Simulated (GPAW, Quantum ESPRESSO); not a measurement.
**Zn K-edge XANES of Zn (Zinc, P6_3/mmc)**

Do two independent programs agree on the Zn K edge of Zn (Zinc, P6_3/mmc)? The same cell and functional are run with XSpectra and with GPAW.

Main program and level: Quantum ESPRESSO 7.5; core-hole supercells, plane-wave PAW LDA (first program; GPAW 26.7.0 follows as the second).

An experiment to compare with: “High-accuracy transmission and fluorescence XAFS of zinc at 10 K, 50 K, 100 K and 150 K using the hybrid technique” (2023, pmc:9814049). X-ray absorption fine structure of zinc metal foils was measured at the Zn K-edge between 10 K and 150 K, simultaneously in transmission and fluorescence, with detailed correction of systematic errors. Interatomic distances, axial ratios and Debye-Waller factors were extracted from the spectra and compared with diffraction results. It reports Zn K-edge features by XANES on zinc metal, earlier measurement; the values are set beside the results at the end.

The database entry behind the starting cell differs from later determinations by our own check (about 0.3 % long), so it need not match the best structure at ambient conditions.

## Step 1: The starting structure

The structure is hexagonal, space group P6_3/mmc (No. 194). The conventional cell has a = 2.670 Å, b = 2.670 Å, c = 4.966 Å, α = 90.00°, β = 90.00°, γ = 120.00°. Zn has 12 Zn at 2.67 to 2.92 Å nearest.

## Step 2: The field without a hole (Quantum ESPRESSO)

A plain self-consistent run shows whether there is a gap, which decides the set-up of the core-hole run.

The PAW data sets are made with ld1.x, with reconstruction data.

The input, scf.in:

```
&control
   calculation='scf', prefix='x', pseudo_dir='../pp', outdir='tmp', tprnfor=.true.
/
&system
   ibrav=0, nat=2, ntyp=2, nbnd=16
   ecutwfc=62, ecutrho=410
   occupations='smearing', smearing='mv', degauss=0.015
/
&electrons
   conv_thr=2.0e-08, electron_maxstep=120
   mixing_beta=0.5
/
ATOMIC_SPECIES
Zn3 1.0 Zn.lda-dn-kjpaw.UPF
Zn 1.0 Zn.lda-dn-kjpaw.UPF
CELL_PARAMETERS angstrom
  2.67000000 0.00000000 0.00000000
  -1.33500000 2.31228783 0.00000000
  0.00000000 0.00000000 4.96600000
ATOMIC_POSITIONS crystal
Zn3  0.66666667 0.33333333 0.75000000
Zn   0.33333333 0.66666667 0.25000000
K_POINTS automatic
11 11 6 0 0 0
```

On the command line:

```
> OMP_NUM_THREADS=1 mpirun --oversubscribe --bind-to none -np 8 pw.x -nk 8 -in scf.in > scf.out
```

Log:

```text
     [... banner and references ...]
using ibrav=0 with symmetry is DISCOURAGED, use correct ibrav instead

     G-vector sticks info
     --------------------

     Using Slab Decomposition

     bravais-lattice index     =            0
     lattice parameter (alat)  =       5.0456  a.u.
     unit-cell volume          =     206.8981 (a.u.)^3
     number of atoms/cell      =            2
     number of atomic types    =            2
     number of electrons       =        24.00
     number of Kohn-Sham states=           16
     kinetic-energy cutoff     =      62.0000  Ry
     charge density cutoff     =     410.0000  Ry
     scf convergence threshold =      2.0E-08
     mixing beta               =       0.5000
     number of iterations used =            8  plain     mixing
     Exchange-correlation= SLA  PZ   NOGX NOGC
                           (   1   1   0   0   0   0   0)

     celldm(1)=   5.045569  celldm(2)=   0.000000  celldm(3)=   0.000000
     celldm(4)=   0.000000  celldm(5)=   0.000000  celldm(6)=   0.000000

     crystal axes: (cart. coord. in units of alat)
               a(1) = (   1.000000   0.000000   0.000000 )
               a(2) = (  -0.500000   0.866025   0.000000 )
               a(3) = (   0.000000   0.000000   1.859925 )

     reciprocal axes: (cart. coord. in units 2 pi/alat)
               b(1) = (  1.000000  0.577350 -0.000000 )
               b(2) = (  0.000000  1.154701  0.000000 )
               b(3) = (  0.000000 -0.000000  0.537656 )

     PseudoPot. #1 for Zn:     Pseudo is Projector augmented-wave + core cor, Zval = 12.0

     PseudoPot. #2 for Zn:     Pseudo is Projector augmented-wave + core cor, Zval = 12.0

     atomic species   valence    mass     pseudopotential
     Zn3              12.00     1.00000     Zn( 1.00)
     Zn               12.00     1.00000     Zn( 1.00)

     12 Sym. Ops. (no inversion) found ( 6 have fractional translation)

   Cartesian axes

     site n.     atom                  positions (alat units)
         1        Zn3    tau(   1) = (   0.5000000   0.2886751   1.3949438  )
         2        Zn     tau(   2) = (  -0.0000000   0.5773503   0.4649813  )

     number of k points=    64  Marzari-Vanderbilt smearing, width (Ry)=  0.0150
                       cart. coord. in units 2pi/alat
        k(    1) = (   0.0000000   0.0000000   0.0000000), wk =   0.0027548
        k(    2) = (   0.0000000   0.0000000   0.0896093), wk =   0.0055096
        k(    3) = (   0.0000000   0.0000000   0.1792187), wk =   0.0055096
        k(    4) = (   0.0000000   0.0000000  -0.2688280), wk =   0.0027548
        k(    5) = (   0.0000000   0.1049728   0.0000000), wk =   0.0165289
[...]
k(   62) = (   0.2727273   0.5773503   0.0896093), wk =   0.0330579
        k(   63) = (   0.2727273   0.5773503   0.1792187), wk =   0.0330579
        k(   64) = (   0.2727273   0.5773503  -0.2688280), wk =   0.0165289

     Dense  grid:    29005 G-vectors     FFT dimensions: (  36,  36,  64)

     Smooth grid:    13703 G-vectors     FFT dimensions: (  25,  25,  48)

     Initial potential from superposition of free atoms

     starting charge      23.9947, renormalised to      24.0000
     Starting wfcs are   18 randomized atomic wfcs
     Checking if some PAW data can be deallocated...

     per-process dynamical memory:    36.9 Mb

     Self-consistent Calculation

     iteration #  1     ecut=    62.00 Ry     beta= 0.50
     Davidson diagonalization with overlap
     ethr =  1.00E-02,  avg # of iterations =  3.1

     Threshold (ethr) on eigenvalues was too large:
     Diagonalizing with lowered threshold

     Davidson diagonalization with overlap
     ethr =  2.05E-05,  avg # of iterations =  6.2

     total energy              =    -476.75920154 Ry
     estimated scf accuracy    <       0.00464181 Ry

     iteration #  2     ecut=    62.00 Ry     beta= 0.50
     Davidson diagonalization with overlap
     ethr =  1.93E-05,  avg # of iterations =  2.0

     total energy              =    -476.75960593 Ry
     estimated scf accuracy    <       0.00127823 Ry

     iteration #  3     ecut=    62.00 Ry     beta= 0.50
     Davidson diagonalization with overlap
     ethr =  5.33E-06,  avg # of iterations =  1.8

     total energy              =    -476.75971957 Ry
     estimated scf accuracy    <       0.00023601 Ry

     iteration #  4     ecut=    62.00 Ry     beta= 0.50
     Davidson diagonalization with overlap
     ethr =  9.83E-07,  avg # of iterations =  2.0

     total energy              =    -476.75974114 Ry
     estimated scf accuracy    <       0.00000324 Ry

     iteration #  5     ecut=    62.00 Ry     beta= 0.50
     Davidson diagonalization with overlap
     ethr =  1.35E-08,  avg # of iterations =  3.9

     total energy              =    -476.75974269 Ry
     estimated scf accuracy    <       0.00000079 Ry

     iteration #  6     ecut=    62.00 Ry     beta= 0.50
     Davidson diagonalization with overlap
     ethr =  3.30E-09,  avg # of iterations =  1.9

     total energy              =    -476.75974275 Ry
     estimated scf accuracy    <       0.00000017 Ry

     iteration #  7     ecut=    62.00 Ry     beta= 0.50
     Davidson diagonalization with overlap
     ethr =  6.99E-10,  avg # of iterations =  2.0

     End of self-consistent calculation

          k = 0.0000 0.0000 0.0000 (  1727 PWs)   bands (ev):

     0.2093   1.9907   2.6891   2.9229   2.9229   2.9720   2.9720   3.3007
     3.3007   3.5072   3.5072   6.9965   7.4534  23.9164  27.7050  27.7051

          k = 0.0000 0.0000 0.0896 (  1709 PWs)   bands (ev):

     0.3747   1.9719   2.6939   2.9211   2.9211   2.9649   2.9649   3.3197
     3.3197   3.4975   3.4975   5.2835   9.5318  21.5753  27.8669  27.8670

          k = 0.0000 0.0000 0.1792 (  1710 PWs)   bands (ev):

     0.8432   1.8609   2.7391   2.9209   2.9209   2.9474   2.9474   3.3667
[...]
k = 0.0000 0.0000-0.2688 (  1704 PWs)   bands (ev):

[...]
k = 0.0000 0.1050 0.0000 (  1713 PWs)   bands (ev):

[...]
k = 0.0000 0.1050 0.0896 (  1712 PWs)   bands (ev):

[...]
k = 0.0000 0.1050-0.2688 (  1710 PWs)   bands (ev):

[...]
k = 0.0000 0.2099-0.2688 (  1722 PWs)   bands (ev):

[...]
k = 0.0000 0.3149-0.2688 (  1698 PWs)   bands (ev):

[...]
k = 0.0000 0.4199-0.2688 (  1712 PWs)   bands (ev):

[...]
k = 0.1818 0.5249-0.2688 (  1706 PWs)   bands (ev):

[...]
k = 0.2727 0.4724-0.2688 (  1712 PWs)   bands (ev):

[...]
k = 0.2727 0.5774 0.0000 (  1680 PWs)   bands (ev):

[...]
k = 0.2727 0.5774 0.0896 (  1691 PWs)   bands (ev):

[...]
k = 0.2727 0.5774 0.1792 (  1701 PWs)   bands (ev):

[...]
3.4589   3.5072  10.3884  10.4531  12.4644  12.6846  13.2424  15.1598

          k = 0.2727 0.5774-0.2688 (  1698 PWs)   bands (ev):

     2.6200   2.6200   2.7571   2.7571   2.9670   2.9670   3.1861   3.1862
     3.5027   3.5027  10.8789  10.8789  11.8196  11.8196  14.0294  14.0294

     the Fermi energy is    10.4446 ev

!    total energy              =    -476.75974279 Ry
     total all-electron energy =     -7173.530344 Ry
     estimated scf accuracy    <          2.9E-09 Ry
     smearing contrib. (-TS)   =       0.00003044 Ry
     internal energy E=F+TS    =    -476.75977323 Ry

     The total energy is F=E-TS. E is the sum of the following terms:
     one-electron contribution =    -117.48093845 Ry
     hartree contribution      =      91.64292394 Ry
     xc contribution           =     -92.69558562 Ry
     ewald contribution        =    -176.71261577 Ry
     one-center paw contrib.   =    -181.51355733 Ry

     convergence has been achieved in   7 iterations

     Forces acting on atoms (cartesian axes, Ry/au):

     atom    1 type  1   force =    -0.00000000   -0.00000000    0.00000000
     atom    2 type  2   force =     0.00000000    0.00000000    0.00000000

     Total force =     0.000000     Total SCF correction =     0.000000

     XML data file, charge density, pseudopotentials, collected wavefunctions

=------------------------------------------------------------------------------=
   JOB DONE.
=------------------------------------------------------------------------------=
```

Run time: 4.4 s. Hardware: 8 MPI ranks of Arm Neoverse V1, shared host; peak memory 0.07 GiB; 34 s of CPU time.

Absorbing atoms carry a label of their own (element plus a letter or digit), as the spectrum program needs them as separate species.

The mesh shows no gap, so the system is treated as a metal and the core electron is put at the Fermi level (neutral cell).

## Step 3: Spectrum without a core hole, Zn atom 1 (Quantum ESPRESSO)

Without a hole the spectrum is the empty density of states of the right symmetry on the absorber, weighted by matrix elements. It needs only the small cell and serves as the baseline.

The absorber has 6 Zn at 2.67 Å and 6 Zn at 2.92 Å (anticuboctahedral, as in hcp, site symmetry -6m2).

The input, xspectra.in:

```
&input_xspectra
   calculation='xanes_dipole', edge='K'
   prefix='x', outdir='tmp', xiabs=1, xe0=10.4446
   xonly_plot=.false., x_save_file='xanes.sav'
   xniter=3000, xcheck_conv=20, xerror=0.005
   xcoordcrys=.false., xepsilon(1)=1, xepsilon(2)=0, xepsilon(3)=0
/
&plot
   xnepoint=413, xemin=-10, xemax=45, terminator=.true., cut_occ_states=.true.
   xgamma=0.4
/
&pseudos
   filecore='../Zn.wfc'
/
&cut_occ
   cut_desmooth=0.1, cut_stepl=0.05, cut_stepu=0.05, cut_ierror=1e-5
/
10 10 5 0 0 0
```

On the command line:

```
> OMP_NUM_THREADS=1 mpirun --oversubscribe --bind-to none -np 8 xspectra.x -nk 8 -in xspectra.in > xspectra.out
```

Log:

```text
     [... banner and references ...]
Reading input_file

     calculation: xanes_dipole

     xepsilon  [cartesian coordinates]:   1.000000   0.000000   0.000000

     xonly_plot: FALSE
        => complete calculation: Lanczos + spectrum plot

     filecore (core-wavefunction file): ../Zn.wfc

     main plot parameters:
        cut_occ_states: TRUE
        gamma_mode:  constant
        -> using xgamma [eV]:  0.40
        xemin [eV]: -10.00
        xemax [eV]:  45.00
        xnepoint:  413
        xe0 [eV]:  10.444600 (energy zero read in input file)

[...]
Results of STEP 1 successfully written in x_save_file
     x_save_file name:
     ->  xanes.sav
     x_save_file version:  2

     ... End STEP 1 ...

     ... Begin STEP 2 ...

     The spectrum is calculated using the following parameters:
        xe0 [eV]:   10.4446
        the occupied states are elimintate from the spectrum
        xemin [eV]: -10.00
        xemax [eV]:  45.00
        xnepoint:  413
        constant broadening parameter [eV]:    0.400
        Core level energy [eV]:  -9659.
         (from electron binding energy of neutral atoms in X-ray data booklet)

     Cross-section successfully written in xanes.dat

     ... End STEP 2 ...

                                END JOB XSpectra
```

Run time: 30 s. Hardware: 8 MPI ranks; peak memory 0.09 GiB.

The core hole lives too briefly for so narrow a line (tabulated full width 1.7 eV). The run keeps xgamma small, and the tables are broadened afterwards: Lorentzian half width 0.83 eV up to 4 eV, rising linearly to 1.75 eV at 25 eV (not a setting of the program: the run's 0.4 eV curve was folded afterwards with a further Lorentzian).

The Zn K spectrum, Zn atom 1, no core hole (energy from the energy zero of the input (xe0, at the border of filled and empty states); intensity scaled to a mean of 1 over the first 20 eV; folded afterwards to Lorentzian half width 0.83 eV up to 4 eV, rising linearly to 1.75 eV at 25 eV; the points at xe0, where the cut of filled states can leave a spike, are interpolated; polarised curves are means over the symmetry-equivalent atoms):

| E (eV) | isotropic | ε ⊥ c | ε ∥ c |
| --- | --- | --- | --- |
| -2.00 | 0.09 | 0.09 | 0.10 |
| -1.25 | 0.12 | 0.12 | 0.13 |
| -0.50 | 0.18 | 0.17 | 0.20 |
| 0.25 | 0.29 | 0.26 | 0.33 |
| 1.00 | 0.42 | 0.39 | 0.47 |
| 1.75 | 0.52 | 0.49 | 0.56 |
| 2.50 | 0.60 | 0.56 | 0.68 |
| 3.25 | 0.70 | 0.63 | 0.84 |
| 4.00 | 0.73 | 0.68 | 0.84 |
| 4.75 | 0.81 | 0.77 | 0.88 |
| 5.50 | 0.84 | 0.82 | 0.88 |
| 6.25 | 0.88 | 0.84 | 0.97 |
| 7.00 | 0.99 | 0.93 | 1.12 |
| 7.75 | 1.07 | 1.01 | 1.20 |
| 8.50 | 1.18 | 1.13 | 1.29 |
| 9.25 | 1.26 | 1.21 | 1.36 |
| 10.00 | 1.35 | 1.28 | 1.48 |
| 10.75 | 1.40 | 1.34 | 1.52 |
| 11.50 | 1.36 | 1.33 | 1.42 |
| 12.25 | 1.27 | 1.29 | 1.23 |
| 13.00 | 1.19 | 1.26 | 1.06 |
| 13.75 | 1.15 | 1.23 | 1.00 |
| 14.50 | 1.12 | 1.18 | 0.98 |
| 15.25 | 1.10 | 1.17 | 0.97 |
| 16.00 | 1.10 | 1.17 | 0.98 |
| 16.75 | 1.12 | 1.18 | 0.99 |
| 17.50 | 1.15 | 1.23 | 1.00 |
| 18.25 | 1.16 | 1.24 | 1.00 |
| 19.00 | 1.13 | 1.20 | 0.97 |
| 19.75 | 1.07 | 1.13 | 0.97 |
| 20.50 | 1.02 | 1.05 | 0.97 |
| 21.25 | 0.99 | 1.00 | 0.97 |
| 22.00 | 0.98 | 0.99 | 0.97 |
| 22.75 | 0.97 | 0.97 | 0.97 |
| 23.50 | 0.95 | 0.94 | 0.97 |
| 24.25 | 0.94 | 0.92 | 0.98 |
| 25.00 | 0.94 | 0.92 | 0.98 |
| 25.75 | 0.96 | 0.95 | 0.99 |
| 26.50 | 0.99 | 0.97 | 1.01 |
| 27.25 | 1.01 | 0.99 | 1.03 |
| 28.00 | 1.02 | 1.00 | 1.06 |
| 28.75 | 1.04 | 1.01 | 1.09 |
| 29.50 | 1.05 | 1.02 | 1.11 |
| 30.25 | 1.06 | 1.03 | 1.13 |
| 31.00 | 1.09 | 1.05 | 1.17 |
| 31.75 | 1.13 | 1.08 | 1.24 |

Main maxima below 30 eV (height): 10.8 eV (1.40) and 17.9 eV (1.16). A K edge sees empty p states on the absorber.

## Step 4: Reference energy of the supercell (Quantum ESPRESSO)

The photon energy needs a difference of total energies, so the cell and mesh of the coming hole run are first run without a hole.

The input, scf.in:

```
&control
   calculation='scf', prefix='x', pseudo_dir='../pp', outdir='tmp', tprnfor=.true.
/
&system
   ibrav=0, nat=16, ntyp=1, nbnd=119
   ecutwfc=62, ecutrho=410
   occupations='smearing', smearing='mv', degauss=0.015
/
&electrons
   conv_thr=1.6e-07, electron_maxstep=120
   mixing_beta=0.5
/
ATOMIC_SPECIES
Zn 1.0 Zn.lda-dn-kjpaw.UPF
CELL_PARAMETERS angstrom
  -4.00500000 2.31228783 4.96600000
  4.00500000 -2.31228783 4.96600000
  -1.33500000 6.93686348 0.00000000
ATOMIC_POSITIONS crystal
Zn   0.16666667 0.58333333 0.25000000
Zn   0.66666667 0.08333333 0.25000000
Zn   0.79166667 0.95833333 0.50000000
Zn   0.29166667 0.45833333 0.50000000
Zn   0.91666667 0.83333333 0.75000000
Zn   0.41666667 0.33333333 0.75000000
Zn   0.04166667 0.70833333 0.00000000
Zn   0.54166667 0.20833333 0.00000000
Zn   0.08333333 0.16666667 0.25000000
Zn   0.58333333 0.66666667 0.25000000
Zn   0.70833333 0.54166667 0.50000000
Zn   0.20833333 0.04166667 0.50000000
Zn   0.83333333 0.41666667 0.75000000
Zn   0.33333333 0.91666667 0.75000000
Zn   0.95833333 0.29166667 0.00000000
Zn   0.45833333 0.79166667 0.00000000
K_POINTS automatic
5 5 5 0 0 0
```

On the command line:

```
> OMP_NUM_THREADS=1 mpirun --oversubscribe --bind-to none -np 8 pw.x -nk 8 -in scf.in > scf.out
```

Log:

```text
     [... banner and references ...]
[banner, memory and clock lines left out]
Found identity + (  0.5000 -0.5000  0.0000) symmetry
     This is a supercell, fractional translations are disabled
     using ibrav=0 with symmetry is DISCOURAGED, use correct ibrav instead

     G-vector sticks info

     bravais-lattice index     =            0
     lattice parameter (alat)  =      12.8234  a.u.
     unit-cell volume          =    1655.1847 (a.u.)^3
[...]
atom    3 type  1   force =    -0.00000829    0.00005866   -0.00000742
[...]
atom   15 type  1   force =    -0.00001712    0.00000989   -0.00004790
     atom   16 type  1   force =     0.00004678   -0.00002701    0.00006741

     Total force =     0.000556     Total SCF correction =     0.000984
     SCF correction compared to forces is large: reduce conv_thr to get better values

     XML data file, charge density, pseudopotentials, collected wavefunctions
[key lines of the parts left out:]
!    total energy              =   -3814.08525835 Ry
the Fermi energy is    10.5781 ev
convergence has been achieved in   7 iterations
```

It took 4.8 min on 8 MPI ranks; peak memory 0.53 GiB; 39 min of CPU time.

Reference energy: -780806.919 eV with the cores included.

[end of part 1 of 5]

[Banner, clock and machine lines of the logs are left out without a mark of their own.]

[Logs are printed without paths, hosts, clocks, repeated set-up lines and the standing remarks that a program may print on its own settings, such as how far it seeks lower states.]

[Hosts, paths, dates, database ids (printed as entryN), source tags and the programs' standing remarks are cut or masked in the printed files.]

[Lists of maxima count a maximum above −3 eV only where it reaches 4 % of the highest in the window and stands out from its surroundings by 2 % of it (1.5 % where it reaches 55 %); shoulders and weaker maxima are passed over, and of the rest the first, up to two pre-edge ones and the few strongest are named.]
